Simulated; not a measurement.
# Angle-resolved view of monolayer FeSi2Se4

How far below the vacuum do the levels of monolayer FeSi2Se4 lie, and where along the normal do they sit?

Calculated with an electronic-structure code; DFT, PBE, plane-wave PAW, default files, scalar-relativistic, in the first sound run; inputs show where later runs differ.

This is a report of a sequence of runs, with most program output left out.

**1. The starting structure**

It takes space group P-1 (No. 2, triclinic). Conventional cell: a = 3.605 Å, b = 6.513 Å, c = 8.127 Å, α = 68.74°, β = 77.66°, γ = 89.94°. Se has 1 Si at 2.26 Å and 2 Fe at 2.60 Å nearest. Se has 2 Si at 2.35 to 2.36 Å and 1 Fe at 2.90 Å nearest. Nearest to Fe lie 6 Se at 2.60 to 2.90 Å. Nearest to Si lie 3 Se at 2.26 to 2.36 Å and 1 Si at 2.29 Å. Farther neighbours and most contacts between anions are not listed.

Coordinates:

```cif
data_structure
_symmetry_space_group_name_H-M 'P-1'
_symmetry_Int_Tables_number 2
_cell_length_a 3.6048
_cell_length_b 6.5134
_cell_length_c 8.1267
_cell_angle_alpha 68.738
_cell_angle_beta 77.662
_cell_angle_gamma 89.937
_cell_volume 173.10
loop_
_atom_site_label
_atom_site_type_symbol
_atom_site_symmetry_multiplicity
_atom_site_Wyckoff_symbol
_atom_site_fract_x
_atom_site_fract_y
_atom_site_fract_z
_atom_site_occupancy
Se1 Se 2 i 0.39166 0.03684 0.22336 1
Se2 Se 2 i 0.87251 0.55017 0.26509 1
Fe1 Fe 1 a 0.00000 0.00000 0.00000 1
Si1 Si 2 i 0.42391 0.40553 0.15394 1
```

**2. The crystal that the slab is cut from**

The crystal itself, as given and without relaxation, is the reference for what the surface changes.

Input file input.yaml:

```yaml
crystal:
  lattice:
    - [3.6047694431, 0.0, 0.0]
    - [0.007115915, 6.5134065113, 0.0]
    - [1.7364340422, 2.9451384541, 7.3724996877]
  atoms:
    - { symbol: Se, position: [0.391662, 0.036839, 0.22336] }
    - { symbol: Se, position: [0.872507, 0.550173, 0.265087] }
    - { symbol: Se, position: [0.608338, 0.963161, 0.77664] }
    - { symbol: Se, position: [0.127493, 0.449827, 0.734913] }
    - { symbol: Fe, position: [0.0, 0.0, 0.0], spin: 3.0 }
    - { symbol: Si, position: [0.423912, 0.405531, 0.153936] }
    - { symbol: Si, position: [0.576088, 0.594469, 0.846064] }
magnetization:
  spin_polarized: true
kpoints:
  mp_grid: { grid: [6, 4, 4] }
scf:
  occupations: { method: fermi_dirac, width: 0.05 }
  n_extra_bands: 4
hamiltonian:
  xc: pbe
  pseudopotentials: { kind: paw }
output:
  forces: true
  stress: true
```

On the command line:

```console
$ dft run input.yaml --threads 8 --pin off --max-ram 20480MiB --backend cpu --events-out ev --progress --plain --runs-dir out
```

Run time: 13 s. Hardware: 8 threads of Arm Neoverse V2, shared host; peak memory 1.1 GiB; 89 s of CPU time.

This step gave:

```
free energy             : -27630.2444 eV
energy at zero smearing : -27630.2357 eV
smearing term TS        : 0.01733 eV
Fermi energy            : 7.183 eV
magnetization           : 3.694 μB
absolute magnetization  : 3.754 μB
site moments            : 0.04607, 0.03450, 0.04607, 0.03450, 3.228, 0.003247, 0.003247 μB
symmetry operations     : 2
pressure                : 0.09605 GPa
```

This run is spin-polarised, with a net moment of 3.69 μB a cell.

**3. Relaxation**

System of this step: FeSi2Se4. The cell holds 7 atoms: 4 Se, 2 Si and 1 Fe. Its edges and angles: a = 3.605 Å, b = 6.513 Å, c = 18.909 Å, α = 90.0°, β = 90.0°, γ = 89.9°. It derives from FeSi2Se4. How the cell was made: sheets cut from a layered crystal; 1 sheet. Regions: L1, 2 atoms (2 Se); L2, 1 atom (1 Si); L3, 1 atom (1 Fe); in, 1 atom (1 Si); rest, 2 atoms (2 Se). Vacuum lies along c.

The cut or typed positions aren't at rest, and spectra shift with geometry, so the relaxation comes first. A dispersion term is on.

Input file input.yaml:

```yaml
crystal:
  lattice:
    - [3.604769443, 0.0, 0.0]
    - [0.007115915, 6.513406511, 0.0]
    - [0.0, 0.0, 18.9087076494]
  atoms:
    - { symbol: Se, position: [0.480776033, 0.12220184, 0.603357345] }
    - { symbol: Se, position: [0.97986819, 0.590000326, 0.587088] }
    - { symbol: Si, position: [0.978738297, 0.92730118, 0.560019602] }
    - { symbol: Fe, position: [0.480812018, 0.452165614, 0.5], spin: 3.0 }
    - { symbol: Si, position: [0.982885739, 0.977030048, 0.439980398] }
    - { symbol: Se, position: [0.981755846, 0.314330902, 0.412912] }
    - { symbol: Se, position: [0.480848003, 0.782129388, 0.396642655] }
magnetization:
  spin_polarized: true
kpoints:
  mp_grid: { grid: [8, 6, 1] }
scf:
  occupations: { method: fermi_dirac, width: 0.05 }
  n_extra_bands: 8
hamiltonian:
  xc: pbe
  pseudopotentials: { kind: paw }
  dispersion: d3bj
output:
  forces: true
  write_potential: true
  volumetric_format: []
relax:
  f_tol: 0.03
  max_steps: 45
```

The job ended after 38 s (8 threads; peak memory 1.9 GiB).

Relaxation path:

```tsv
step	energy less that of the first step (eV)	largest force component (eV/Å)
1	0.0000	0.1729
2	-0.0071	0.0343
3	-0.0076	0.0189
```

The run keeps the 2 symmetry operations that it works with, so distortions that break them were not tested.

The atoms that moved most (Å):

```tsv
atom	dx	dy	dz	length
Se6	-0.003	0.013	0.032	0.035
Se2	0.003	-0.013	-0.032	0.035
Se7	0.002	0.004	0.011	0.012
Se1	-0.002	-0.004	-0.011	0.012
Si5	-0.004	0.007	0.000	0.008
Si3	0.004	-0.007	0.000	0.008
```

Numbers from this step:

```yaml
free_energy: -27632.0623 eV
energy_at_zero_smearing: -27632.0532 eV
smearing_term_ts: 0.01813 eV
fermi_energy: -0.1059 eV
magnetization: 3.748 μB
absolute_magnetization: 3.807 μB
site_moments: 0.03591, 0.05254, 0.003697, 3.232, 0.003697, 0.05254, 0.03591 μB
work_function_upper_face: 4.739 eV
work_function_lower_face: 4.739 eV
```

The relaxation ends 1.1 meV an atom lower, with a largest force component of 0.019 eV/Å.

**4. Bands by layer**

The main run: bands along the zone's path, the projected DOS and the planar potential.

Input file input.yaml:

```yaml
crystal:
  lattice:
    - [3.604769443, 0.0, 0.0]
    - [0.007115915, 6.513406511, 0.0]
    - [0.0, 0.0, 18.9087076494]
  atoms:
    - { symbol: Se, position: [0.4802903878, 0.1215698113, 0.6027804597] }
    - { symbol: Se, position: [0.9805852459, 0.5880324565, 0.5853737483] }
    - { symbol: Si, position: [0.9799673766, 0.9262281251, 0.5600119876] }
    - { symbol: Fe, position: [0.480812018, 0.452165614, 0.5], spin: 3.0 }
    - { symbol: Si, position: [0.9816566594, 0.9781031029, 0.4399880124] }
    - { symbol: Se, position: [0.9810387901, 0.3162987715, 0.4146262517] }
    - { symbol: Se, position: [0.4813336482, 0.7827614167, 0.3972195403] }
magnetization:
  spin_polarized: true
kpoints:
  mp_grid: { grid: [10, 6, 1] }
scf:
  occupations: { method: fermi_dirac, width: 0.05 }
  n_extra_bands: 11
hamiltonian:
  xc: pbe
  pseudopotentials: { kind: paw }
output:
  forces: true
  write_potential: true
  volumetric_format: []
  dos:
    projected: true
    de: 0.05
    e_range: [-30, 12]
    method: { smearing: { sigma: 0.15, scheme: gaussian } }
  eigenstates:
    kpoints:
      - [0.5, 0.0, 0.0]
      - [0.46875, 0.0, 0.0]
      - [0.4375, 0.0, 0.0]
      - [0.40625, 0.0, 0.0]
      - [0.375, 0.0, 0.0]
      - [0.34375, 0.0, 0.0]
      # [... 40 more points ...]
      - [0.5, 0.125, 0.0]
      - [0.5, 0.0625, 0.0]
    e_range: [-8.0, 4.0]
    unfold:
      supercell_matrix: [[1, 0, 0], [0, 1, 0], [0, 0, 1]]
      layers:
        axis: 3
        edges: [0.185677, 0.433744, 0.463475, 0.536525, 0.566256, 0.814323]
```

Run time: 44 s. Hardware: 8 threads; peak memory 2.1 GiB.

This step gave:

```yaml
free_energy: -27630.2432 eV
energy_at_zero_smearing: -27630.2323 eV
smearing_term_ts: 0.02193 eV
fermi_energy: -0.1172 eV
magnetization: 3.762 μB
absolute_magnetization: 3.820 μB
site_moments: 0.03608, 0.05433, 0.003828, 3.238, 0.003828, 0.05433, 0.03608 μB
zero_of_energy: Fermi level
share_of_occupied_states_in_no_projected_shell: 0.0125 of the occupied states in the window
dos_at_the_fermi_level: 2.846 states/eV/cell
work_function_upper_face: 4.750 eV
work_function_lower_face: 4.750 eV
```

A(k,E), total, spin up over k along the path and E. Zero: Fermi level.

Values in eV⁻¹, 12 rows by 16 columns, each cell a mean:
```
2.37 2.44 2.00 1.52 1.50 1.44 2.13 2.17 1.93 1.75 2.33 1.85 1.35 1.23 1.81 2.17
2.01 1.85 1.89 2.67 2.23 2.04 1.23 0.45 0.66 1.98 1.83 1.84 2.30 2.39 2.65 2.33
0.31 0.37 0.48 0.56 1.57 1.39 1.60 1.61 1.50 0.44 0.47 1.41 1.71 1.74 1.10 0.34
0.33 0.27 0.25 0.31 0.90 1.71 1.35 1.20 0.98 0.46 0.35 0.45 0.74 0.82 0.49 0.36
1.01 1.12 1.39 1.70 1.58 1.57 1.10 0.76 0.83 1.08 1.17 1.34 1.55 1.57 1.14 0.98
2.10 2.20 2.16 2.28 2.63 2.38 2.65 3.13 3.18 2.94 2.25 1.58 1.18 1.10 1.53 1.99
2.92 2.90 3.39 3.77 3.45 3.51 3.43 2.76 2.54 2.59 3.10 3.40 3.24 3.32 3.31 3.02
3.26 3.62 3.88 3.68 3.79 4.32 4.41 4.07 3.74 3.41 3.43 3.92 4.46 4.44 4.05 3.36
3.29 3.06 2.14 2.03 2.74 2.19 2.37 3.29 4.01 4.33 3.76 3.12 3.02 2.99 2.63 2.98
2.85 2.30 2.29 2.06 0.76 0.61 0.95 1.17 1.00 1.27 1.93 2.12 1.82 1.76 2.64 3.08
0.44 0.75 0.79 0.58 0.72 0.78 0.66 0.88 0.93 0.87 0.49 0.41 0.56 0.64 0.45 0.39
0.25 0.69 0.89 0.84 0.86 0.86 0.70 0.28 0.21 0.30 0.75 0.62 0.13 0.12 0.12 0.12
```
Columns: k along the path (Å⁻¹) from 0 to 2.71 (not evenly spaced); rows upwards: E (eV) from -7.7 to 3.7.

A(k,E), total, spin dn over k along the path and E. Zero: Fermi level.

Values in eV⁻¹, 12 rows by 16 columns, each cell a mean:
```
2.06 2.44 2.17 1.47 1.49 1.66 1.94 1.94 1.82 1.73 2.18 1.98 1.47 1.39 1.37 1.78
2.14 1.97 1.95 2.69 2.50 2.04 1.37 0.66 0.85 1.97 1.87 1.83 2.30 2.58 2.93 2.42
2.00 2.04 2.05 2.10 2.94 2.90 3.10 3.12 3.01 2.03 2.11 2.94 3.14 3.05 2.57 2.02
2.06 2.11 2.18 2.16 2.03 2.28 2.20 2.30 2.36 2.38 2.18 1.93 1.87 1.89 1.85 2.02
0.96 0.95 0.96 1.08 1.56 2.16 1.87 1.68 1.46 1.03 1.00 1.14 1.31 1.34 1.14 0.99
1.02 0.96 1.18 1.75 2.69 2.45 2.27 2.36 2.35 1.94 1.40 0.98 0.77 0.74 0.88 1.02
2.72 2.94 3.11 3.97 3.29 3.11 2.64 1.87 1.81 2.36 2.87 3.25 3.37 3.35 3.04 2.70
1.56 2.35 3.30 2.07 2.08 2.80 3.30 3.03 2.46 1.98 2.15 2.51 2.76 2.81 2.46 1.73
3.04 2.26 0.72 1.00 1.60 0.97 1.26 2.59 3.51 3.76 3.10 2.34 2.08 2.05 2.02 2.71
2.45 2.06 2.26 1.97 0.88 0.76 0.94 0.78 0.56 0.81 1.36 1.78 1.84 1.86 2.44 2.64
0.32 0.54 0.62 0.46 0.49 0.52 0.59 0.88 0.90 0.88 0.50 0.31 0.33 0.34 0.28 0.28
0.31 0.70 0.86 0.79 0.82 0.82 0.59 0.19 0.15 0.21 0.67 0.63 0.11 0.09 0.09 0.15
```
Columns: k along the path (Å⁻¹) from 0 to 2.71 (not evenly spaced); rows upwards: E (eV) from -7.7 to 3.7.

A(k,E), top over k along the path and E. Zero: Fermi level.

Ten even steps from '0' (0.05 eV⁻¹) to '9' (2.69 eV⁻¹), each cell a mean:
```
334331232223344432244311122333
666776423334432224744443233346
544334664443200015443334444565
112222353222111133125544445521
001111125434555541112343334210
000000002454333210000123331000
000000001232221110000001110000
110000112111111111111111111111
000111222332111111001111211000
111111123334555543221111011111
332233466654444455432211111223
555556877666433334555445554455
334567765556543322345787666543
223587545567876653344567777532
667753335776786677665544344676
776321145222348999976556654346
643222441000134456766533235676
665457421101221111134454445666
113442112221101110001112222111
000000000000122222210000000000
000123322222210000121000000000
012311001110000000002200000000
```
Columns: k along the path (Å⁻¹) from 0 to 2.71 (not evenly spaced); rows upwards: E (eV) from -7.7 to 3.7.

A(k,E), middle over k along the path and E. Zero: Fermi level.

Ten even steps from '0' (0.04 eV⁻¹) to '9' (2.94 eV⁻¹), each cell a mean:
```
222211121112234421134312222222
223333222334432233322333333222
544223454443210013321234544455
333333333343221122123444445433
566666555555555554455666766555
544333322233445555544555555455
666666655555556667766543334556
665555677777777776555555555566
222333333333222222222334443222
222222222223444444432221112222
666666666666656665565443333456
777767777777666666776777777777
776666655555666665567888899877
667787677887655556556799998766
655556777887776665566655566666
455432233333445566654445554334
322211210000123333333322223333
332233211111110000112222222333
011111112221000000000001111000
000000000000001100000000000000
000000000000000000000000000000
000000000000000000000000000000
```
Columns: k along the path (Å⁻¹) from 0 to 2.71 (not evenly spaced); rows upwards: E (eV) from -7.7 to 3.7.

Peaks of A(k,E) at the labelled points: for each region the eleven nearest the zero at most, each over 6 % of that point's highest, and the highest may be left out; weight and spread sum the levels within three half widths or 0.3 eV, so near peaks share levels. Peaks of the spectral function, the first 40 of 124 rows:

```tsv
point	weight on	E (eV)	A (1/eV)	weight near the peak	rms spread of levels (eV)
X	total	-4.2	7.931	9	0.299
X	total	-3.82	7.16	8	0.243
X	total	-2.44	7.072	8	0.312
X	total	-1.96	6.155	7	0.32
X	total	-0.26	3.565	3	0.275
X	total	0.34	2.72	3	0.354
X	total	0.64	2.67	3	0.374
X	total	1.24	2.652	3	0.383
X	total	1.58	2.719	2	0.181
X	total	2.38	6.765	5	0.23
X	total	3.06	5.731	5	0.267
X	top	-5.16	2.46	2.408	0.265
X	top	-4.2	2.36	2.582	0.283
X	top	-3.9	2.063	2.257	0.224
X	top	-2.42	1.75	1.809	0.309
X	top	-1.96	1.267	1.723	0.331
X	top	-0.3	0.458	0.241	0.041
X	top	0.64	0.192	0.117	0.352
X	top	1.62	0.38	0.156	0.152
X	top	2.38	1.694	1.365	0.257
X	top	3.02	1.935	1.634	0.235
X	middle	-3.68	2.442	2.89	0.391
X	middle	-3.12	2.094	3.139	0.441
X	middle	-2.6	2.605	2.513	0.285
X	middle	-1.98	2.757	2.41	0.285
X	middle	-0.22	2.261	2.104	0.276
X	middle	0.34	2.063	2.48	0.354
X	middle	0.64	2.012	2.511	0.378
X	middle	1.24	1.973	2.338	0.374
X	middle	1.56	1.666	1.529	0.18
X	middle	2.38	2.032	1.297	0.145
X	middle	3.16	0.895	0.47	0.112
Γ	total	-3.9	8.932	8	0.23
Γ	total	-3.22	7.449	7	0.263
Γ	total	-2.5	7.661	8	0.331
Γ	total	-1.98	8.714	9	0.288
Γ	total	-0.92	5.151	4	0.254
Γ	total	-0.1	3.602	4	0.3
Γ	total	0.36	4.546	5	0.325
Γ	total	0.78	5.051	6	0.358
```

The DOS has structure finer than the step of the table below, so its rows give means over 1 eV, whole bins alone (the curve runs from -16.9 to 4.03 eV). Peaks (eV: height): total -13.3: 8.84, -3.9: 7.51, -2.5: 7.79, -2.0: 7.78; Se 4p -5.2: 3.11, -3.5: 4.48, -2.5: 5.73, -2.0: 4.18; Fe 3d -3.2: 2.38, -2.0: 2.81, -0.2: 2.98, 0.5: 2.44; Si 3p -5.6: 1.42, 1.9: 1.48, 2.9: 2.12, 3.8: 1.54; Si 3s -9.5: 0.779, -9.0: 0.833, -7.0: 0.500, 2.8: 0.608.

* holds the states left over by the projection beside any projected weight of its own. Table of DOS by E, zero at the Fermi level; means over each step; 7 of 8 lines; values in states/eV/cell:

```tsv
E (eV)	total	Se 4p	Fe 3d	Si 3p	Si 3s	Se 4s	Fe 4p*
-16	0	0	0	0	0	0	0
-15	1.09	0.0394	3.7e-4	0.0563	0.241	0.712	8.4e-5
-14	3.27	0.0733	0.00863	0.394	0.276	2.45	3.8e-4
-13	3.64	0.0493	0.0340	0.407	0.119	2.98	0.00127
-12	0	0	0	0	0	0	0
-11	0	0	0	0	0	0	0
-10	0.239	0.0636	0.00172	0.0206	0.122	0.0290	0.00166
-9	1.49	0.343	0.00797	0.172	0.674	0.272	0.00978
-8	0.920	0.335	0.00371	0.140	0.327	0.102	0.0107
-7	1.24	0.578	0.0162	0.0965	0.371	0.154	0.0166
-6	1.41	0.797	0.0462	0.396	0.0373	0.0588	0.0161
-5	4.19	2.48	0.195	1.08	0.0578	0.133	0.0489
-4	6.34	3.59	1.42	0.996	0.0507	0.143	0.0864
-3	6.71	4.06	1.79	0.490	0.0527	0.138	0.109
-2	5.83	3.66	1.57	0.344	0.0685	0.0511	0.119
-1	1.85	1.29	0.367	0.0940	0.0238	0.0160	0.0482
0	3.06	0.672	2.17	0.0890	0.0272	0.0244	0.0795
1	2.90	0.553	1.63	0.313	0.167	0.0868	0.124
2	3.99	1.32	0.474	1.19	0.417	0.154	0.369
3	4.45	1.43	0.0848	1.43	0.472	0.139	0.725
```

Simulated valence spectra by photon energy, shown to 13 eV, since a deeper line would dwarf them at some energies; the 100 % can be that line's tail at the edge; this run's widths, added to any smearing of the DOS itself: Gaussian 0.2 eV, Lorentzian 0.1 eV plus 0.03 an eV of depth. Intensity against binding energy, zero at the Fermi level; values in % of the maximum within 13 eV:

```tsv
binding energy (eV)	21.2 eV	60 eV	100 eV	1486.7 eV	8047.8 eV
-1.0	0.863	1.28	1.27	1.05	0.516
-0.5	1.46	2.83	2.84	1.80	0.774
0.0	12.7	52.6	53.8	18.1	5.03
0.5	20.0	43.0	43.6	24.1	8.92
1.0	29.9	23.1	22.6	29.8	12.6
1.5	44.3	32.8	31.9	44.4	18.8
2.0	78.0	98.5	98.4	83.0	32.6
2.5	99.2	77.7	76.2	99.3	42.3
3.0	79.3	90.3	89.5	84.9	36.5
3.5	83.5	90.6	88.9	89.5	40.1
4.0	72.6	80.6	78.7	77.8	34.1
4.5	57.9	41.6	38.2	61.0	29.9
5.0	48.5	27.0	23.6	51.4	26.8
5.5	46.0	24.9	21.3	49.2	26.4
6.0	12.9	7.98	6.85	14.8	8.48
6.5	9.01	7.52	6.17	14.5	10.5
7.0	13.5	10.7	8.45	22.7	16.5
7.5	8.75	7.68	5.97	15.2	11.0
8.0	8.99	8.90	6.81	16.6	12.0
8.5	7.87	13.1	9.99	22.8	20.4
9.0	7.48	13.2	10.0	22.9	20.2
9.5	5.53	9.17	6.93	16.0	13.5
10.0	1.67	2.97	2.32	5.33	5.00
10.5	0.711	1.69	1.37	3.24	3.63
11.0	0.466	1.67	1.39	3.39	4.25
11.5	-	2.14	1.80	4.57	6.12
12.0	-	3.49	2.95	7.74	10.8
12.5	-	8.32	7.06	19.0	27.2
```

Maxima picked by a test of local sharpness, so broad peaks and shoulders can be missing; peaks within 0.45 eV of a curve's cut are left out. Valence peaks, by row:

```tsv
photon energy (eV)	binding energy (eV)	height (% of the maximum within 13 eV)	main shell	its share (%)
21.2	8.75	8.286	Se 4p	88.77
21.2	8	9.051	Se 4p	93.48
21.2	6.95	13.62	Se 4p	95.35
21.2	5.2	52.01	Se 4p	96.7
21.2	3.45	84.2	Se 4p	93.1
21.2	2.5	100	Se 4p	95.33
21.2	0.3	27	Se 4p	78.67
60	13.35	50.72	Se 4s	83.15
60	8.75	14.71	Si 3s	50.74
60	6.95	10.79	Si 3s	41.48
60	5.2	27.89	Si 3p	35.56
60	3.8	92.79	Fe 3d	78.44
60	3.2	98.42	Fe 3d	81.35
60	2	100	Fe 3d	85.09
60	0.2	93.74	Fe 3d	95.18
100	13.35	42.98	Se 4s	84.19
100	8.75	11.21	Si 3s	45.89
100	6.95	8.544	Si 3s	36.12
100	5.2	24.04	Fe 3d	33.33
100	3.8	91.24	Fe 3d	82.33
100	3.2	97.5	Fe 3d	84.75
100	2	100	Fe 3d	87.81
100	0.2	95.79	Fe 3d	96.14
1487	13.3	117.1	Se 4s	95.19
1487	8.75	25.48	Se 4s	36.51
1487	6.95	22.83	Se 4p	50.49
1487	5.2	55.27	Se 4p	80.61
1487	3.45	90.37	Se 4p	76.63
1487	2.5	100	Se 4p	84.48
1487	0.25	36.2	Se 4p	51.65
8048	13.3	169.8	Se 4s	98.17
8048	8.75	22.9	Se 4s	60.47
8048	6.95	16.67	Se 4s	47.39
8048	5.25	29.23	Se 4p	65.95
8048	3.45	40.56	Se 4p	74.14
8048	2.5	42.66	Se 4p	86.08
8048	0.3	11.47	Se 4p	73.21
```

From the Fermi level. Planar mean, electrostatic potential against z:

```tsv
z (Å)	planar mean, electrostatic potential (eV)
0.0	4.75
0.5	4.75
1.0	4.75
1.5	4.75
2.0	4.75
2.5	4.75
3.0	4.75
3.5	4.75
4.0	4.75
4.5	4.74
5.0	4.73
5.5	4.66
6.0	4.37
6.5	3.09
7.0	-1.10
7.5	-4.81
8.0	-7.92
8.5	-6.38
9.0	-3.52
9.5	-3.35
10.0	-3.79
10.5	-7.09
11.0	-7.49
11.5	-4.26
12.0	-0.239
12.5	3.46
13.0	4.46
13.5	4.68
14.0	4.73
14.5	4.75
15.0	4.75
15.5	4.75
16.0	4.75
16.5	4.75
17.0	4.75
17.5	4.75
18.0	4.75
18.5	4.75
```

Shapes are the site's partial DOS without matrix elements, which overweights lines from ligand s bands. The intensity by emission energy less the core level's binding energy, zero at the Fermi level; read off at these points; 7 of 11 lines; values in % of the unpolarised maximum:

```tsv
emission energy less the core level's binding energy (eV)	Se K-beta valence	Se K-beta valence, E along x	Se K-beta valence, E along y	Se K-beta valence, E along z	Se L3-N1	Si K-beta	Si K-beta, E along x
-16.50	2.09	2.07	2.31	1.89	9.46	2.08	2.35
-16.00	2.39	2.36	2.69	2.12	14.4	3.07	3.60
-15.50	2.77	2.73	3.18	2.40	24.1	5.21	6.39
-15.00	3.22	3.18	3.75	2.71	41.5	10.6	13.7
-14.50	3.66	3.68	4.28	3.02	63.8	21.2	27.6
-14.00	4.03	4.12	4.69	3.29	85.2	32.1	42.3
-13.50	4.32	4.46	4.97	3.51	99.7	41.6	40.7
-13.00	4.54	4.76	5.17	3.70	82.1	31.0	20.9
-12.50	4.81	5.13	5.40	3.90	46.3	13.1	9.05
-12.00	5.25	5.72	5.84	4.18	25.2	6.52	4.96
-11.50	5.95	6.64	6.60	4.60	15.5	4.38	3.38
-11.00	6.99	8.03	7.76	5.18	10.7	3.72	2.69
-10.50	8.49	10.0	9.48	5.96	8.54	3.97	2.43
-10.00	10.6	12.7	11.9	6.98	8.13	5.81	2.54
-9.50	13.1	15.9	15.1	8.31	9.31	10.5	3.14
-9.00	15.9	19.0	18.8	9.91	10.8	16.1	3.75
-8.50	18.9	22.2	22.6	11.7	10.4	19.3	4.05
-8.00	22.2	25.6	27.2	13.8	8.26	16.8	5.19
-7.50	26.2	28.8	33.1	16.6	7.27	14.8	7.25
-7.00	31.3	32.8	40.4	20.9	7.22	16.4	10.1
-6.50	38.3	39.4	48.5	27.2	6.31	20.1	17.5
-6.00	48.3	49.9	58.8	36.1	5.66	42.3	48.1
-5.50	60.4	62.7	71.0	47.6	6.25	88.7	109
-5.00	72.3	74.0	81.4	61.5	6.52	96.8	99.1
-4.50	83.0	82.4	88.1	78.4	6.63	99.2	87.5
-4.08	90.7	87.1	90.2	94.7	6.70	92.9	98.8
-4.00	91.9	87.6	90.3	97.9	6.72	89.9	100
-3.68	96.2	88.7	89.1	111	6.78	78.9	105
-3.50	97.9	88.5	87.7	118	6.74	72.8	99.8
-3.00	100.0	85.2	81.5	133	5.93	52.7	58.0
-2.58	97.8	80.4	74.1	139	4.82	41.4	29.1
-2.50	96.9	79.3	72.4	139	4.61	40.3	26.2
-2.00	87.4	71.5	60.4	130	3.44	36.7	16.2
-1.50	73.4	62.0	48.0	110	2.50	26.0	11.3
-1.00	58.3	51.2	37.2	86.3	1.94	14.3	7.60
-0.50	44.7	40.2	28.3	65.4	1.73	10.7	6.80
0.00	33.4	30.5	21.2	48.2	1.36	7.64	6.49
0.50	24.4	22.4	15.9	34.8	0.920	3.23	2.70
1.00	18.1	16.6	12.2	25.4	0.703	2.08	1.74
```

Window up to 4.0 eV. Shell moments, by row:

```tsv
element	shell	occupied states an atom	centre of occupied part (eV)	rms width of occupied part (eV)	centre up to the window's top (eV)	rms width up to the window's top (eV)
Se	4s	1.813	-12.52	2.97	-11.64	4.548
Se	4p	4.463	-3.656	2.073	-2.561	3.014
Si	3s	1.221	-9.25	3.499	-5.462	6.195
Si	3p	2.374	-6.18	3.881	-2.29	5.296
Fe	4s	0.5848	-6.792	4.203	-2.138	5.883
Fe	4p*	0.5116	-3.204	2.066	1.916	2.723
Fe	3d	6.562	-2.565	1.658	-1.392	2.178
```

(Continued in part 2 of 2.)

[Logs are printed without paths, hosts, clocks, repeated set-up lines and the standing remarks that a program may print on its own settings, such as how far it seeks lower states.]

[Hosts, paths, dates, database ids (printed as entryN), source tags and the programs' standing remarks are cut or masked in the printed files.]

[Maps of the electrostatic potential energy from the program leave out the sawtooth potential of an applied field or a dipole correction, so their vacuum need not be flat; work functions include it.]
